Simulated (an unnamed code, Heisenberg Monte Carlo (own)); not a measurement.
# Two sublattices by hand: the ordering temperature of Fe2As

Fe2As holds two kinds of magnetic site. Work out the mean-field ordering temperature by hand from the computed couplings, and check the program's value.

Method: PBEsol; plane-wave spin-polarised DFT, collinear, default PAW files, exchange couplings from one run's states, in the unnamed code.

Experimental background.

For Fe2As (earlier literature sample), “Spin Ordering in LaOFeAs and Its Suppression in Superconductor LaO0.89F0.11FeAs Probed by M"ossbauer Spectroscopy” (2008, arxiv:0805.0041) quotes earlier work: ordering temperature (Neel temperature) 353 K [literature value quoted for comparison].

The database entry behind the starting cell is an old determination (1935), so it need not match the best structure at ambient conditions.

In doubt: couplings from runs with rigid moments are approximate, which bears on exchange couplings and what follows from them.

## (1) Starting point

It takes space group P4/nmm (No. 129, tetragonal). The conventional cell has a = 3.627 Å, b = 3.627 Å, c = 5.973 Å, α = 90.00°, β = 90.00°, γ = 90.00°. Nearest to Fe lie 4 As at 2.41 Å and 8 Fe at 2.56 to 2.68 Å. Nearest to Fe lie 5 As at 2.42 to 2.59 Å and 4 Fe at 2.68 Å. As has 9 Fe at 2.41 to 2.59 Å nearest. Farther neighbours are not listed.

## (2) The couplings

Contents of input.yaml:

```yaml
crystal:
  lattice:
    - [3.627, 0.0, 0.0]
    - [0.0, 3.627, 0.0]
    - [0.0, 0.0, 11.946]
  atoms:
    - { symbol: Fe, position: [0.0, 0.0, 0.0], spin: -1.3 }
    - { symbol: Fe, position: [0.0, 0.0, 0.5], spin: 1.3 }
    - { symbol: Fe, position: [0.5, 0.5, 0.0], spin: -1.3 }
    - { symbol: Fe, position: [0.5, 0.5, 0.5], spin: 1.3 }
    - { symbol: Fe, position: [0.0, 0.5, 0.165], spin: -2.2 }
    - { symbol: Fe, position: [0.0, 0.5, 0.665], spin: 2.2 }
    - { symbol: Fe, position: [0.5, 0.0, 0.335], spin: 2.2 }
    - { symbol: Fe, position: [0.5, 0.0, 0.835], spin: -2.2 }
    - { symbol: As, position: [0.0, 0.5, 0.3675] }
    - { symbol: As, position: [0.0, 0.5, 0.8675] }
    - { symbol: As, position: [0.5, 0.0, 0.1325] }
    - { symbol: As, position: [0.5, 0.0, 0.6325] }
magnetization:
  spin_polarized: true
kpoints:
  mp_grid: { grid: [10, 10, 3] }
  band_path:
    path:
      - [0.0, 0.0, 0.0]
      - [0.0, 0.5, 0.0]
      - [0.5, 0.5, 0.0]
      - [0.0, 0.0, 0.0]
      - [0.0, 0.0, 0.5]
      - [0.0, 0.5, 0.5]
      - [0.5, 0.5, 0.5]
    npoints: 11
hamiltonian:
  xc: pbesol
scf:
  occupations: { method: fermi_dirac, width: 0.15 }
  lower_state_search: "off"
output:
  write_bands: true
  eigenstates:
    nscf_kmesh: { grid: [10, 10, 3] }
    top_band: c188
    exchange_couplings: { magnetic: [{ species: Fe }], moments: rigid }
checkpoint:
  read: ground.run
```

Started as:

```
> dft run input.yaml --threads 4 --pin off --max-ram 8192MiB --backend cpu --events-out ev --progress --plain --runs-dir out
```

Numbers of over 12 decimals in the logs are rounded to 6 here.

The log of the run:

```text
[...]
k-point 0 ↑: bands = [... 90 lower, 16.8524, 16.9813, 16.9813, 17.0342, 17.1115, 17.1115, 17.4872, 18.0212, ... 26 higher]
  k-point 1 ↑: bands = [... 90 lower, 16.6649, 16.6649, 16.8532, 17.0336, 17.4872, 17.5515, 17.5515, 18.0209, ... 26 higher]
  k-point 2 ↑: bands = [... 90 lower, 16.8782, 16.8938, 17.0641, 17.0711, 17.1756, 17.2699, 17.4510, 18.0038, ... 26 higher]
  k-point 71 ↓: bands = [... 90 lower, 16.6524, 16.6524, 17.0392, 17.0392, 17.1267, 17.1267, 17.5122, 17.5122, ... 26 higher]
[key lines of the parts left out:]
SCF converged after 3 iterations
Magnetization: -0.0000 μB (94.0000 up, 94.0000 down)
Free energy (F): -54844.479391 eV
Fermi energy:    17.185974 eV
```

The job ended after 15 min (4 threads of Arm Neoverse V1, shared host; peak memory 3.8 GiB).

This run about the antiferromagnetic state, at rigid moments, gave the couplings below, with E = −Σ J_ij e_i·e_j over ordered pairs of unit vectors. The magnetic atoms fall into two kinds: Fe(A) (Fe1, Fe2, Fe3 and Fe4) and Fe(B) (Fe5, Fe6, Fe7 and Fe8). For one atom of each kind the table lists the shells whose term z × |J| reaches 10 % of the larger total from either end (a cut chosen so that the result stays within 4 % of the full sum); s is +1 for parallel and −1 for opposed moments in this state.

| from | to | distance (Å) | z | s | J (meV) | z s J (meV) |
| --- | --- | --- | --- | --- | --- | --- |
| Fe(A) | Fe(A) | 2.56 | 4 | +1 | 8.19 | 32.8 |
| Fe(A) | Fe(A) | 3.63 | 4 | +1 | -1.94 | -7.76 |
| Fe(A) | Fe(A) | 5.13 | 4 | +1 | -2.84 | -11.4 |
| Fe(A) | Fe(B) | 2.68 | 4 | +1 | 6.06 | 24.2 |
| Fe(A) | Fe(B) | 4.39 | 4 | -1 | -2.92 | 11.7 |
| Fe(A) | Fe(B) | 4.51 | 8 | +1 | 0.947 | 7.58 |
| Fe(B) | Fe(A) | 2.68 | 4 | +1 | 6.06 | 24.2 |
| Fe(B) | Fe(A) | 4.39 | 4 | -1 | -2.92 | 11.7 |
| Fe(B) | Fe(A) | 4.51 | 8 | +1 | 0.947 | 7.58 |
| Fe(B) | Fe(B) | 4.70 | 4 | +1 | 7.29 | 29.2 |

## (3) The molecular fields

Let m_A and m_B be the thermal means along each atom's own direction. Each pair counts twice, so an atom of kind a feels h_a = 2 Σ_b M_ab m_b, with M_ab the sum of z s J from a to the atoms of kind b. For classical unit spins m_a ≈ h_a/(3 k_BT) near the transition, so order sets in where k_BT = (2/3) λ, with λ the largest eigenvalue of M.

| M (meV) | to Fe(A) | to Fe(B) |
| --- | --- | --- |
| from Fe(A) | 13.64 | 43.50 |
| from Fe(B) | 43.50 | 29.16 |

λ = (M_AA + M_BB)/2 + √[((M_AA − M_BB)/2)² + M_AB M_BA] = 21.4 + √[(-7.76)² + 1892] = 65.6 meV, so T = 2 × 65.58 / (3 × 0.08617) = 507 K. The program, with all shells, gives 513 K.

## (4) Results

| Quantity | Value |
| --- | --- |
| largest eigenvalue of M | 65.6 meV |
| mean-field temperature by hand | 507 K |
| mean-field temperature of the program | 513 K |

The 2 × 2 matrix gives a mean-field temperature of 507 K, 1.1 % from the program's value. The eigenvector has m_B/m_A = 1.2: just below the transition Fe(B) carries the larger order. With fluctuations the other estimates are 366 K by Tyablikov, 375 K by Monte Carlo (own code), smoothed heat-capacity peak and 410 K by its susceptibility peak.

What this leaves open: On simple test lattices, Monte Carlo cells of this size put the heat-capacity peak about 5 % under the transition. The temperatures are classical; quantum spins would order higher and widen every miss. Couplings at another state differ pair by pair by 29 % of their summed size (both at rigid moments), so a Heisenberg model is only rough here. This exercise is set only for crystals whose listed pairs give the program's mean-field value within 4 %, so that agreement is no test of the method. Temperatures are for classical spins of fixed length. Couplings at rigid moments can miss size and sign. Moments collapsed or turned in other starts, so a Heisenberg model is a rough guide here. The cell is a database entry; whether it is the phase that this substance takes at low temperature was not checked, so the results belong to this structure alone. The program's own search for lower states was off in the run that this rests on.

Comparison with the measured values:

| quantity | measured | mean field, by hand | Tyablikov | Monte Carlo (own code), smoothed heat-capacity peak | its susceptibility peak |
| --- | --- | --- | --- | --- | --- |
| ordering temperature (K) | 353 | 507 (+43.7 %) | 366 (+3.7 %) | 375 (+6.3 %) | 410 (+16.2 %) |

Measured values from arxiv:0805.0041 (2008).

How well it matches: For the ordering temperature, of the levels listed nearest comes Tyablikov (+3.7 %) and farthest mean field, by hand (+43.7 %). No cell relaxation is part of this session.

[Logs and program files are shortened in this print: banners, set-up blocks, solver, clock and traceback lines can be left out without a mark of their own.]

[Logs are printed without paths, hosts, clocks, repeated set-up lines and the standing remarks that a program may print on its own settings, such as how far it seeks lower states.]

[Hosts, paths, dates, database ids (printed as entryN), source tags and the programs' standing remarks are cut or masked in the printed files.]

[Where a cell is said to come from a database of computed structures, the database is the Materials Project.]
